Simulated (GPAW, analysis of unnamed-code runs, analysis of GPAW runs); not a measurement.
## C-H pair in GaAs: local vibrational mode against experiment (GPAW)

Aim: the local vibrational mode of the C-H pair in GaAs, to be set beside the measurement. Set-up: PBE, plane waves 500 eV, 32-site cell, PBE lattice, k: the zone centre alone. The model is a cell of 32 host atoms with C put on another atom's site and H put in between. The frequencies come from force constants among the defect atom and its neighbours, with the masses of the isotopes named.

Measured beforehand: C-H stretch, 1H: 2635.15 cm⁻¹, by infrared absorption (quoted in “Hydrogen in Compound Semiconductors”, 1993, E.E. Haller, quoting earlier work (1990)). C-D stretch, 2H: 1968.55 cm⁻¹, by infrared absorption (quoted in “Hydrogen in Compound Semiconductors”, 1993, E.E. Haller, quoting earlier work (1990)). The runs below try to reproduce this.

Program: GPAW 26.7.0. Level of theory: GPAW plane-wave PAW DFT, PBE; relaxation of all atoms of a defect supercell. Results are calculated unless marked as measured.

### Step 1. Starting point

The cell holds 33 atoms: 16 Ga, 15 As, 1 C and 1 H. Its edges and angles: a = 9.988 Å, b = 9.988 Å, c = 9.988 Å, α = 109.5°, β = 109.5°, γ = 109.5°. It derives from GaAs (space group F-43m). Nearest the centre at fractional (0.793, 0.500, 0.500): H33 at 0.43 Å, C31 at 0.67 Å, Ga3 at 2.51 Å, Ga15 at 2.67 Å, Ga16 at 2.69 Å, Ga10 at 2.69 Å, As19 at 3.71 Å, As18 at 3.74 Å.

The host's primitive cell comes from a first run (GPAW plane-wave PAW DFT, PBE; relaxation of cell and atoms of a defect-free cell): vectors of 4.078, 4.078 and 4.078 Å. That is 23.97 Å³ an atom, 6.1 % over the diffraction cell's volume. The supercell is built on it.

### Step 2. Relaxation, charge 0

Every later number rests on the structure around the defect, so the atoms are relaxed at the host's lattice first.

run.py

```python
import numpy as np
from ase.io import read, write
from ase.parallel import parprint, world
from gpaw import GPAW, PW
from ase.optimize import BFGS

atoms = read('POSCAR')
calc = GPAW(mode=PW(500),
            xc='PBE',
            kpts={'size': (1, 1, 1), 'gamma': True},
            occupations={'name': 'fermi-dirac', 'width': 0.01},
            nbands=72,
            convergence={'density': 1e-05, 'forces': 0.001},
            maxiter=150,
            symmetry='off',
            txt='gpaw.txt')
atoms.calc = calc
opt = BFGS(atoms, trajectory='relax.traj', logfile='-')
done = opt.run(fmax=0.01, steps=80)
parprint('Converged:', done)
energy = atoms.get_potential_energy()
forces = atoms.get_forces()
parprint(f'Energy: {energy:.6f} eV, largest force {np.linalg.norm(forces, axis=1).max():.4f} eV/A')
calc.write('gs.gpw')
write('final.xyz', atoms)
for s in range(calc.get_number_of_spins()):
    parprint('Levels (eV), spin', s, calc.get_eigenvalues(kpt=0, spin=s)[-16:].round(3))
```

POSCAR

```
Ga As C  As H 
 1.0000000000000000
    -5.7666910817914703    5.7666910817914712   -5.7666910817914774
     5.7666910817914729    5.7666910817914792    5.7666910817914951
     5.7666910817914765   -5.7666910817914800   -5.7666910817914951
 Ga  As  C   As  H  
  16  14   1   1   1
Direct
 -0.0016290866572285 -0.0023748793649494 -0.0010589001816038
  0.0004116650792023  0.2483778124361579  0.7505588407758469
  0.0461013077087258  0.5024325555817991  0.5013602743764427
  0.0013586935262734  0.7518478874542801  0.2523198558946559
  0.2513703613170875  0.0003819480233179  0.7489483173533810
  0.2477969891035162  0.2487668783417878  0.4979836733260308
  0.2511556191101756  0.5014305834904988  0.2492895756570647
  0.2498956240517358  0.7478292254794829 -0.0006466005186944
  0.4992394839473568 -0.0023026415517149  0.4983967751717691
  0.4979612649094285  0.2485953331536370  0.2478002800750038
  0.4998269952947607  0.4979788383573013 -0.0015453134476809
  0.5000860201937176  0.7495725781046481  0.7518375593473143
  0.7487978724397907  0.0000164743536838  0.2479594654844108
  0.7505908652998508  0.2485632087483578 -0.0013353069936437
  0.7477153146013601  0.4995496884454221  0.7487659964492713
  0.7484731013302685  0.7506603121232746  0.4989028607917926
 -0.0011589385007169 -0.0020786022604556  0.7478642492077421
  0.0020613348579190  0.2515437740449519  0.5002307779953005
 -0.0015405086048063  0.4997652499864223  0.2508821677231888
 -0.0005571109375165  0.7517701108695646  0.0006723680497054
  0.2504764486577211 -0.0013359595101345  0.4984268710542488
  0.2510749983166638  0.2506176618123583  0.2487660741752840
  0.2520450649795299  0.4998728931533523  0.0008548269681962
  0.2503752635694971  0.7509174614741190  0.7522861995484469
  0.4988676027328834 -0.0023016679173283  0.2481643918026389
  0.5002218834428777  0.2519471912132393  0.0017127049659270
  0.4989628579834139  0.4988206485556908  0.7509653491235511
  0.5012069378848306  0.7514565155909311  0.5024342615059949
  0.7509408918169853  0.0023996370202604  0.0014467093525496
  0.7479817933065624  0.2488464480179411  0.7500721139842719
  0.7272762519100312  0.5018843521666486  0.5014666675514011
  0.7501525562538682  0.7515234793995678  0.2520189038212682
  0.8354824869163016  0.4976648270345956  0.4993769600257115
```

Started as:

```console
OMP_NUM_THREADS=1 mpirun -n 4 gpaw python run.py > stdout
```

Output:

```text
__  _  _
 | _ |_)|_||  |
 |__||  | ||/\| - 26.7.0

Input parameters:
  mode=PW(ecut=500.0),
  convergence={'density': 1e-05, 'forces': 0.001},
  kpts=MonkhorstPack(size=(1, 1, 1), gamma=True),
  maxiter=150,
  nbands=72,
  occupations=Occupations(name='fermi-dirac', width=0.01),
  symmetry=Symmetry(point_group=False, time_reversal=False),
  xc=XC(name='PBE')

Diagonalizing LCAO Hamiltonian
Converting LCAO to pw mode

                               Ga As

                                     Ga
                           As
                        Ga
                             As As
                             Ga
                 Ga As         Ga As
                    Ga   As       Ga
                      Ga            Ga As
             As           HC  As
                            Ga
                  As            As
               Ga            Ga  Ga
                       As
                    Ga
                         As As
                          Ga

Atoms  # Å, Bohr magnetons
|    | symbol |         x |         y |         z |    initial magnetic moments |
|----|--------|-----------|-----------|-----------|-----------------------------|
|  0 |     Ga | -0.010407 | -0.016983 |  0.001806 | ( 0.0000,  0.0000,  0.0000) |
|  1 |     Ga |  5.758185 | -2.893549 | -2.898297 | ( 0.0000,  0.0000,  0.0000) |
|  2 |     Ga |  5.522711 |  0.272036 | -0.259668 | ( 0.0000,  0.0000,  0.0000) |
|  3 |     Ga |  5.782890 |  2.888459 |  2.872789 | ( 0.0000,  0.0000,  0.0000) |
|  4 |     Ga |  2.871581 | -2.867176 | -5.766326 | ( 0.0000,  0.0000,  0.0000) |
|  5 |     Ga |  2.877311 | -0.008188 | -2.866125 | ( 0.0000,  0.0000,  0.0000) |
|  6 |     Ga |  2.880834 |  2.902356 |  0.005682 | ( 0.0000,  0.0000,  0.0000) |
|  7 |     Ga |  2.867701 |  5.757300 |  2.875158 | ( 0.0000,  0.0000,  0.0000) |
|  8 |     Ga | -0.018138 | -0.008419 | -5.766339 | ( 0.0000,  0.0000,  0.0000) |
|  9 |     Ga | -0.009029 |  2.876174 | -2.867004 | ( 0.0000,  0.0000,  0.0000) |
| 10 |     Ga | -0.019569 |  5.762949 | -0.001746 | ( 0.0000,  0.0000,  0.0000) |
| 11 |     Ga |  5.774327 |  2.870780 | -2.896903 | ( 0.0000,  0.0000,  0.0000) |
| 12 |     Ga | -2.888085 |  2.888275 | -5.747897 | ( 0.0000,  0.0000,  0.0000) |
| 13 |     Ga | -2.902739 |  5.769513 | -2.887338 | ( 0.0000,  0.0000,  0.0000) |
| 14 |     Ga |  2.886808 |  2.874690 | -5.748997 | ( 0.0000,  0.0000,  0.0000) |
| 15 |     Ga |  2.889632 |  5.768021 | -2.864406 | ( 0.0000,  0.0000,  0.0000) |
| 16 |     As |  4.307399 | -4.331372 | -4.318006 | ( 0.0000,  0.0000,  0.0000) |
| 17 |     As |  4.323365 | -1.422214 | -1.445988 | ( 0.0000,  0.0000,  0.0000) |
| 18 |     As |  4.337635 |  1.426348 |  1.444115 | ( 0.0000,  0.0000,  0.0000) |
| 19 |     As |  4.342316 |  4.328136 |  4.334561 | ( 0.0000,  0.0000,  0.0000) |
| 20 |     As |  1.422149 | -1.437558 | -4.326398 | ( 0.0000,  0.0000,  0.0000) |
| 21 |     As |  1.431920 |  1.458549 | -1.437194 | ( 0.0000,  0.0000,  0.0000) |
| 22 |     As |  1.434076 |  4.331149 |  1.424217 | ( 0.0000,  0.0000,  0.0000) |
| 23 |     As |  7.224674 |  1.435944 | -1.451730 | ( 0.0000,  0.0000,  0.0000) |
| 24 |     As | -1.459001 |  1.432455 | -4.321176 | ( 0.0000,  0.0000,  0.0000) |
| 25 |     As | -1.421847 |  4.327650 | -1.441600 | ( 0.0000,  0.0000,  0.0000) |
| 26 |     As |  4.329765 |  1.423324 | -4.331405 | ( 0.0000,  0.0000,  0.0000) |
| 27 |     As |  4.340495 |  4.326340 | -1.454271 | ( 0.0000,  0.0000,  0.0000) |
| 28 |     As | -4.308263 |  4.335939 | -4.324949 | ( 0.0000,  0.0000,  0.0000) |
| 29 |     As |  1.447075 |  1.422966 | -7.203794 | ( 0.0000,  0.0000,  0.0000) |
| 30 |      C |  1.592038 |  4.196386 | -4.191569 | ( 0.0000,  0.0000,  0.0000) |
| 31 |     As |  1.461221 |  7.206387 | -1.445409 | ( 0.0000,  0.0000,  0.0000) |
| 32 |      H |  0.931663 |  4.808096 | -4.827843 | ( 0.0000,  0.0000,  0.0000) |

Unit cell  # Å
| periodic |         x |         y |         z |  lengths |     angles |
|----------|-----------|-----------|-----------|----------|------------|
|      yes | -5.766691 |  5.766691 | -5.766691 | 9.988202 | 109.471221 |
|      yes |  5.766691 |  5.766691 |  5.766691 | 9.988202 | 109.471221 |
|      yes |  5.766691 | -5.766691 | -5.766691 | 9.988202 | 109.471221 |

Number of symmetries: 1
Symmetry operations  # r_c * U_cc + t_c -> r_c
|   | kind |            matrix            |
|---|------|------------------------------|
| 0 |  E   |  1, 0, 0,  0, 1, 0,  0, 0, 1 |

BZ-sampling:
  Number of BZ points: 1
  Number of IBZ points: 1

  Monkhorst-Pack size: [1, 1, 1]
  Monkhorst-Pack shift: [0, 0, 0]

K-points  # in reciprocal-cell coordinates
|   |                                coordinates |     weight |
|---|--------------------------------------------|------------|
| 0 | (  0.00000000,   0.00000000,   0.00000000) | 1.00000000 |

Plane wave coefficients: 9739
Cutoff: 500.0 eV

Spin-components: 1 (collinear spins)
Bands:           72
Projectors:      163
Spin-degeneracy: 2
Datatype:        float64

Density:
  Valence electrons: 128.0
  Components: 1
  Grid points: [54 54 54]
  Charge: 0.0  # |e|

Potential:
  Grid points: [54 54 54]

species:
  Ga:
    name:    Gallium
    Z:       31.0
    valence: 3
    core:    28
    charge:  0.0  # [|e|]
    compensation charges:
      type: gauss
      rc: 0.37  # [Å]
      lmax: 2
    cutoffs:
      filter: 2.06  # [Å]
      core: 4.17  # [Å]
    projectors
    | kind |    occ | energy [eV] | rcut [Å] |
    |------|--------|-------------|----------|
    |   4s |  2.000 |      -8.945 |    1.164 |
    |   4p |  1.000 |      -2.580 |    1.164 |
    |    s |        |      18.266 |    1.164 |
    |    p |        |      24.631 |    1.164 |
    |    d |        |       0.000 |    1.164 |

    Using partial waves for Ga as LCAO basis

  As:
    name:    Arsenic
    Z:       33.0
    valence: 5
    core:    28
    charge:  0.0  # [|e|]
    compensation charges:
      type: gauss
      rc: 0.33  # [Å]
      lmax: 2
    cutoffs:
      filter: 1.87  # [Å]
      core: 2.96  # [Å]
    projectors
    | kind |    occ | energy [eV] | rcut [Å] |
    |------|--------|-------------|----------|
    |   4s |  2.000 |     -14.487 |    1.058 |
    |   4p |  3.000 |      -5.196 |    1.058 |
    |    s |        |      12.725 |    1.058 |
    |    p |        |      22.016 |    1.058 |
    |    d |        |       0.000 |    1.058 |

    Using partial waves for As as LCAO basis

  C:
    name:    Carbon
    Z:       6.0
    valence: 4
    core:    2
    charge:  0.0  # [|e|]
    compensation charges:
      type: gauss
[...]
| 30 |      C |  1.650187 |  4.112591 | -4.114526 | ( 0.0000,  0.0000,  0.0000) |
[...]
| 32 |      H |  1.013599 |  4.745794 | -4.750538 | ( 0.0000,  0.0000,  0.0000) |

Unit cell  # Å
| periodic |         x |         y |         z |  lengths |     angles |
|----------|-----------|-----------|-----------|----------|------------|
|      yes | -5.766691 |  5.766691 | -5.766691 | 9.988202 | 109.471221 |
|      yes |  5.766691 |  5.766691 |  5.766691 | 9.988202 | 109.471221 |
|      yes |  5.766691 | -5.766691 | -5.766691 | 9.988202 | 109.471221 |

Initialization done in: 0.733 s

convergence criteria:
- Maximum integral of absolute [dens]ity change: 1e-05 electrons / valence electron
- Maximum change in the atomic [forces] across last 2 cycles: 0.001 eV/Ang OR
Maximum error relative to the maximum force is below inf
- Maximum [total energy] change in last 3 cyles: 0.0005 eV / valence electron
- Maximum integral of absolute [eigenst]ate change: 4e-08 eV^2 / valence electron
maximum number of iterations: 150

SCF iterations
|iter     | |      energy | eigst |  dens |force |
|---------|-|-------------|-------|-------|------|
|iter:   1| | -133.540835c| -5.88 |       |      |
|iter:   2| | -133.540834c| -7.41c| -3.86 |      |
|iter:   3| | -133.540834c| -6.88 | -3.91 |      |
|iter:   4| | -133.540831c| -7.78c| -4.27 |      |
|iter:   5| | -133.540833c| -7.87c| -4.62 |      |
|iter:   6| | -133.540832c| -8.21c| -5.00 |      |
|iter:   7| | -133.540832c| -8.87c| -5.44c|-1.97 |
|iter:   8| | -133.540832c| -9.38c| -5.75c|-3.38c|

Converged in 8 steps
SCF loop duration: 9.007 s (1.126 s/step)
Energy contributions relative to reference atoms: (reference = -1769739.466743)

Energy contributions:
  Kinetic:         287.594328
  Coulomb:        -255.006881
  Zero:              0.321070
  External:          0.000000
  Xc:             -166.446893
  Entropy:          -0.004911
  Spinorbit:         0.000000
  ----------------------------
  Free energy:    -133.543287
  Extrapolated:   -133.540832

dipole moment: (-79.862102, 79.438071, -79.622149)  # |e|*Ang

Fermi level: 4.238
Eigenvalues  # (at kpt = [0.000, 0.000, 0.000])
| band index |      eig [eV] | occ [0-2] |
|------------|---------------|-----------|
[...]
|        ... |               |           |
[...]
Gap: 0.081 eV
Transition (v -> c):
  (s=0, k=0, n=63, [0.00, 0.00, 0.00]) -> (s=0, k=0, n=64, [0.00, 0.00, 0.00])
No difference between direct/indirect transitions

Forces  # eV/Ang
|        x |        y |        z |
|----------|----------|----------|
[...]
Ga As

                                     Ga
                           As
                        Ga
                             As As
                             Ga
                 Ga As            As
                    Ga         Ga Ga
                       GaAs         Ga As
             As           HC  As
                            Ga
                  As         Ga As
               Ga                Ga
                       As
                     Ga  As
                            As
                          Ga

Atoms  # Å, Bohr magnetons
|    | symbol |         x |         y |         z |    initial magnetic moments |
|----|--------|-----------|-----------|-----------|-----------------------------|
[...]
|  8 |     Ga | -0.030637 |  0.042068 | -5.795983 | ( 0.0000,  0.0000,  0.0000) |
|  9 |     Ga |  0.277373 |  3.018210 | -3.019073 | ( 0.0000,  0.0000,  0.0000) |
| 10 |     Ga | -0.029482 |  5.795254 | -0.043245 | ( 0.0000,  0.0000,  0.0000) |
| 11 |     Ga |  5.751676 |  2.909568 | -2.910926 | ( 0.0000,  0.0000,  0.0000) |
| 12 |     Ga | -2.900423 |  2.834082 | -5.753193 | ( 0.0000,  0.0000,  0.0000) |
| 13 |     Ga | -2.900805 |  5.753556 | -2.835508 | ( 0.0000,  0.0000,  0.0000) |
| 14 |     Ga |  2.744636 |  3.018503 | -5.488145 | ( 0.0000,  0.0000,  0.0000) |
| 15 |     Ga |  2.744502 |  5.487591 | -3.021547 | ( 0.0000,  0.0000,  0.0000) |
[...]
| 23 |     As |  7.252951 |  1.478321 | -1.479208 | ( 0.0000,  0.0000,  0.0000) |
| 24 |     As | -1.372489 |  1.506286 | -4.292901 | ( 0.0000,  0.0000,  0.0000) |
| 25 |     As | -1.372091 |  4.293567 | -1.508038 | ( 0.0000,  0.0000,  0.0000) |
| 26 |     As |  4.316841 |  1.447584 | -4.323711 | ( 0.0000,  0.0000,  0.0000) |
| 27 |     As |  4.316465 |  4.322689 | -1.449562 | ( 0.0000,  0.0000,  0.0000) |
| 28 |     As | -4.335318 |  4.346141 | -4.346918 | ( 0.0000,  0.0000,  0.0000) |
| 29 |     As |  1.471793 |  1.506569 | -7.138659 | ( 0.0000,  0.0000,  0.0000) |
| 30 |      C |  1.650043 |  4.112689 | -4.114494 | ( 0.0000,  0.0000,  0.0000) |
| 31 |     As |  1.472948 |  7.137842 | -1.507504 | ( 0.0000,  0.0000,  0.0000) |
| 32 |      H |  1.013319 |  4.746270 | -4.750854 | ( 0.0000,  0.0000,  0.0000) |

Unit cell  # Å
| periodic |         x |         y |         z |  lengths |     angles |
|----------|-----------|-----------|-----------|----------|------------|
|      yes | -5.766691 |  5.766691 | -5.766691 | 9.988202 | 109.471221 |
|      yes |  5.766691 |  5.766691 |  5.766691 | 9.988202 | 109.471221 |
|      yes |  5.766691 | -5.766691 | -5.766691 | 9.988202 | 109.471221 |

Initialization done in: 0.828 s

convergence criteria:
- Maximum integral of absolute [dens]ity change: 1e-05 electrons / valence electron
- Maximum change in the atomic [forces] across last 2 cycles: 0.001 eV/Ang OR
Maximum error relative to the maximum force is below inf
- Maximum [total energy] change in last 3 cyles: 0.0005 eV / valence electron
- Maximum integral of absolute [eigenst]ate change: 4e-08 eV^2 / valence electron
maximum number of iterations: 150

SCF iterations
|iter     | |      energy | eigst |  dens |force |
|---------|-|-------------|-------|-------|------|
|iter:   1| | -133.540833c| -6.42 |       |      |
|iter:   2| | -133.540834c| -7.95c| -4.15 |      |
|iter:   3| | -133.540838c| -7.11 | -4.21 |      |
|iter:   4| | -133.540835c| -7.58c| -4.54 |      |
|iter:   5| | -133.540835c| -7.94c| -4.86 |      |
|iter:   6| | -133.540836c| -8.57c| -5.33c|-1.81 |
|iter:   7| | -133.540836c| -9.06c| -5.68c|-3.33c|

Converged in 7 steps
SCF loop duration: 8.376 s (1.197 s/step)
Energy contributions relative to reference atoms: (reference = -1769739.466743)

Energy contributions:
  Kinetic:         287.560351
  Coulomb:        -254.978449
  Zero:              0.321060
  External:          0.000000
  Xc:             -166.441332
  Entropy:          -0.004930
  Spinorbit:         0.000000
  ----------------------------
  Free energy:    -133.543301
  Extrapolated:   -133.540836

dipole moment: (-79.854249, 79.431100, -79.615141)  # |e|*Ang

Fermi level: 4.239
Eigenvalues  # (at kpt = [0.000, 0.000, 0.000])
| band index |      eig [eV] | occ [0-2] |
|------------|---------------|-----------|
[...]
|        ... |               |           |
[...]
|         64 |         4.275 |     0.049 |
|         65 |         5.392 |     0.000 |
|         66 |         5.713 |     0.000 |
|         67 |         5.785 |     0.000 |
|         68 |         5.786 |     0.000 |
|         69 |         5.980 |     0.000 |
|         70 |         5.980 |     0.000 |
|         71 |         6.428 |     0.000 |

Gap: 0.081 eV
Transition (v -> c):
  (s=0, k=0, n=63, [0.00, 0.00, 0.00]) -> (s=0, k=0, n=64, [0.00, 0.00, 0.00])
No difference between direct/indirect transitions

Forces  # eV/Ang
|        x |        y |        z |
|----------|----------|----------|
[...]
|  0.00074 | -0.00169 | -0.00028 |  # As  25
|  0.00043 |  0.00104 |  0.00619 |  # As  26
| -0.00142 | -0.00349 | -0.00194 |  # As  27
| -0.00139 |  0.00102 | -0.00049 |  # As  28
| -0.00105 | -0.00035 | -0.00024 |  # As  29
|  0.00140 |  0.00071 | -0.00212 |  # C   30
|  0.00027 |  0.00007 | -0.00129 |  # As  31
| -0.00467 |  0.00657 | -0.00351 |  # H   32

# Writing to gs.gpw (mode='')
```

Elapsed: 6.1 min, on 4 MPI ranks of Arm Neoverse V1, shared host; peak memory 1.1 GiB; 24 min of CPU time.

The run converged, but on settings that a careful run would not use, so its numbers are not the defect's.

(Continued in part 2 of 2.)

[Logs are printed without paths, hosts, clocks, repeated set-up lines and the standing remarks that a program may print on its own settings, such as how far it seeks lower states.]

[Hosts, paths, dates, database ids (printed as entryN), source tags and the programs' standing remarks are cut or masked in the printed files.]

[For some hosts the program warned that the k-mesh of the response run may be too coarse for force constants and the static dielectric constant; such warnings are not shown here.]
